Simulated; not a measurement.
# Collinear magnetic orders of MnRh, part 2 of 2

A self-consistent run ends on one state, which hangs on the start. Several orders of MnRh are therefore started and their energies compared.

Plane-wave spin-polarised DFT; first run at PBEsol; each input names its own settings.

So far, largest site moment (μB): step 2 (start 1: ferro +) 3.46; step 3 (start 2: antiferro q=(1/2,1/2,1/2) +−) 3.49.

**4. Run 3 (antiferro q=(0,0,1/2) +−)**

Level of this step: PBEsol; plane-wave spin-polarised DFT, collinear, PAW, self-consistent single point; PAW set soft_1.

The density is converged from the given moments; the state reached depends on that start.

This order needs a doubled cell of 4 atoms.

This run holds the same structure in another cell (a 6.088 → 3.044 Å, b 4.305 → 3.044 Å, c 4.305 → 6.088 Å, α 60.0 → 90.0°, β 45.0 → 90.0°, γ 45.0 → 90.0°).

Input file input.yaml:

```yaml
crystal:
  lattice:
    - [3.044, 0.0, 0.0]
    - [0.0, 3.044, 0.0]
    - [0.0, 0.0, 6.088]
  atoms:
    - { symbol: Mn, position: [0.0, 0.0, 0.0], spin: 3.5 }
    - { symbol: Mn, position: [0.0, 0.0, 0.5], spin: -3.5 }
    - { symbol: Rh, position: [0.5, 0.5, 0.25] }
    - { symbol: Rh, position: [0.5, 0.5, 0.75] }
magnetization:
  spin_polarized: true
kpoints:
  mp_grid: { grid: [14, 14, 7] }
hamiltonian:
  xc: pbesol
  pseudopotentials: { kind: paw, paw: { folder: soft_1 }, xc_functional: pbe }
scf:
  occupations: { method: fermi_dirac, width: 0.1 }
  lower_state_search: "off"
checkpoint:
  write: ground.run
  compress: false
  write_wavefunctions: false
  write_every: 100000
```

Run with:

```bash
$ dft run input.yaml --threads 4 --pin off --max-ram 8192MiB --backend cpu --events-out ev --progress --plain --runs-dir out
```

Numbers of over 12 decimals in the logs are rounded to 6 here.

The log of the run:

```text
[...]
Crystal: 4 atoms, lattice volume = 56.411 Å³
Basis set: ecut = 420 eV, 1069 PW (Γ)
Bands: 43, of which v1, the nominal top of the filled ones, is band 32 counted from 1 (31 counted from 0)
Symmetry: 16 space group operations
[...]
k-points: 144 of 1372
[...]
Starting moments: Σ|m| = 7 μB on 2 of 4 sites
[...]
Absolute magnetization: 7.5839 μB (∫|ρ↑−ρ↓|, with the PAW one-centre terms)
[...]
Per-site moments (μB) at R_I (Å): [(3.515974, 1.087425), (-3.515973, 1.087425), (6.6536223437414685e-6, 1.087425), (6.653622344033208e-6, 1.087425)]
Free energy (F): -20415.162574 eV
[...]
Internal energy: -20414.996649 eV  (E = F + TS)
E sigma→0 (E₀):  -20415.079611 eV
Entropy (-TS):   -0.165924 eV (-41.481 meV/atom)
Fermi energy:    18.100470 eV
[...]
[key lines of the parts left out:]
SCF converged after 12 iterations
Magnetization: 0.0000 μB (32.0000 up, 32.0000 down)
```

The job ended after 11 s (4 threads of Arm Neoverse V2, shared host; peak memory 0.7 GiB).

Site moment by atom:

```
atom  site moment (μB)
 Mn1              3.52
 Mn2             -3.52
 Rh3              0.00
 Rh4              0.00
```

The run ends antiferromagnetic, with moments up to 3.52 μB, 44.5 meV an atom above the first run in free energy.

**5. Order 4, typed as antiferro q=(0,1/2,1/2) +−**

A self-consistent run from these starting moments shows which magnetic state they lead to.

This order needs a doubled cell of 4 atoms.

This run holds the same structure in another cell (b 3.044 → 6.088 Å, c 6.088 → 4.305 Å, α 90.0 → 45.0°).

input.yaml, the sections that differ from step 4:

```yaml
crystal:
  lattice:
    - [3.044, 0.0, 0.0]
    - [0.0, 6.088, 0.0]
    - [0.0, 3.044, 3.044]
  atoms:
    - { symbol: Mn, position: [0.0, 0.0, 0.0], spin: 3.5 }
    - { symbol: Mn, position: [0.0, 0.5, 0.0], spin: -3.5 }
    - { symbol: Rh, position: [0.5, 0.0, 0.5] }
    - { symbol: Rh, position: [0.5, 0.5, 0.5] }
kpoints:
  mp_grid: { grid: [14, 7, 14] }
# magnetization, hamiltonian, scf, checkpoint: as in step 4
```

The log of the run:

```text
[...]
Crystal: 4 atoms, lattice volume = 56.411 Å³
Basis set: ecut = 420 eV, 1067 PW (Γ)
Bands: 43, of which v1, the nominal top of the filled ones, is band 32 counted from 1 (31 counted from 0)
Symmetry: 16 space group operations
[...]
k-points: 160 of 1372
[...]
Starting moments: Σ|m| = 7 μB on 2 of 4 sites
[...]
Absolute magnetization: 7.6912 μB (∫|ρ↑−ρ↓|, with the PAW one-centre terms)
[...]
Per-site moments (μB) at R_I (Å): [(3.531788, 1.087425), (-3.531786, 1.087425), (-2.1982817546462805e-6, 1.087425), (-2.1982817544729047e-6, 1.087425)]
Free energy (F): -20415.346618 eV
[...]
Internal energy: -20415.212987 eV  (E = F + TS)
E sigma→0 (E₀):  -20415.279803 eV
Entropy (-TS):   -0.133631 eV (-33.408 meV/atom)
Fermi energy:    18.229739 eV
[...]
[key lines of the parts left out:]
SCF converged after 12 iterations
Magnetization: -0.0000 μB (32.0000 up, 32.0000 down)
```

It took 12 s on 4 threads; peak memory 0.75 GiB; 46 s of CPU time.

The run ends antiferromagnetic, with moments up to 3.53 μB, 1.53 meV an atom below the first run in free energy.

**6. Energies of the orders**

Lowest of the starts tried; no proof of the ground state. Ranking, by row:

```
                 typed order        final state  order kept  energy over the lowest (meV an atom)  energy (meV a magnetic atom)  largest moment (μB)  net moment (μB a cell)  atoms
  antiferro q=(0,1/2,1/2) +-  antiferromagnetic         yes                                     0                             0                3.532                       0      4
                     ferro +      ferromagnetic         yes                                 1.529                         3.057                3.463                    4.09      2
antiferro q=(1/2,1/2,1/2) +-  antiferromagnetic         yes                                 31.86                         63.73                 3.49                       0      4
    antiferro q=(0,0,1/2) +-  antiferromagnetic         yes                                 46.01                         92.02                3.516                       0      4
```

**7. Check by the couplings**

Couplings from a run on the lowest state (constrained moments), the nearest shells, then any above a tenth of the largest J:

```
 pair  distance (Å)  mean J (meV)  range within the shell (meV)
Mn–Mn          3.04         -3.26                           3.8
Mn–Mn          4.30         0.864                          0.46
Mn–Mn          5.27          4.98                             0
Mn–Mn          6.09         -3.79                           2.6
Mn–Mn          6.81         0.172                          0.52
Mn–Mn          7.46         0.280                          0.50
Mn–Mn          8.61       -0.0470                         0.018
Mn–Mn          9.13         0.111                          0.77
```

With E = −Σ J e·e over ordered pairs, summed pair by pair out to 10.54 Å, the orders cost (meV a magnetic atom):

```
                 typed order  self-consistent  from the couplings
  antiferro q=(0,1/2,1/2) +-              0.0                 0.0
                     ferro +              3.1               -15.7
antiferro q=(1/2,1/2,1/2) +-             63.7                41.5
    antiferro q=(0,0,1/2) +-             92.0                92.2
```

**8. What came out**

```
lowest state found                : antiferromagnetic (typed antiferro q=(0,1/2,1/2) +−)
largest site moment in that state : 3.53 μB
net moment a cell in that state   : 0 μB
next state                        : ferromagnetic, 3.06 meV a magnetic atom higher
```

What this shows: Of the runs that finished, the antiferromagnetic state from the start «antiferro q=(0,1/2,1/2) +−» lies lowest, with moments up to 3.53 μB, 3.1 meV a magnetic atom below the next, a ferromagnetic state. The moments on Mn change by no more than 2 % between the orders, so they keep their size. A coupling run on the lowest state with moments reads a negative rotation (-60 meV a cell at q = (-0.50, 0.00, 0.29) of its cell, a point of a coarse mesh), so another order, collinear or not, may lie lower; for orders in the ranking the self-consistent energies outweigh this reading. The couplings rank the orders otherwise than the self-consistent runs; why was not tested. The smearing matters: by the energies extrapolated to zero width, «ferro +» would come first. These are free energies at a smearing of 0.1 eV; extrapolated to zero width the step to the next state is -3.81 meV a magnetic atom.

What this leaves open: Only free energies at a smearing of 0.1 eV are compared; with states at the Fermi level the differences shift at zero width. Only 4 distinct end states were reached, which is no proof of the ground state: further patterns and wavevectors are not in the ranking. The cell is a database entry; whether it is the phase that this substance takes at low temperature was not checked, so the results belong to this structure alone. The program's own search for lower states was off in the run that this rests on.

[Logs and program files are shortened in this print: banners, set-up blocks, solver, clock and traceback lines can be left out without a mark of their own.]

[Logs are printed without paths, hosts, clocks, repeated set-up lines and the standing remarks that a program may print on its own settings, such as how far it seeks lower states.]

[Hosts, paths, dates, database ids (printed as entryN), source tags and the programs' standing remarks are cut or masked in the printed files.]

[Where a cell is said to come from a database of computed structures, the database is the Materials Project.]
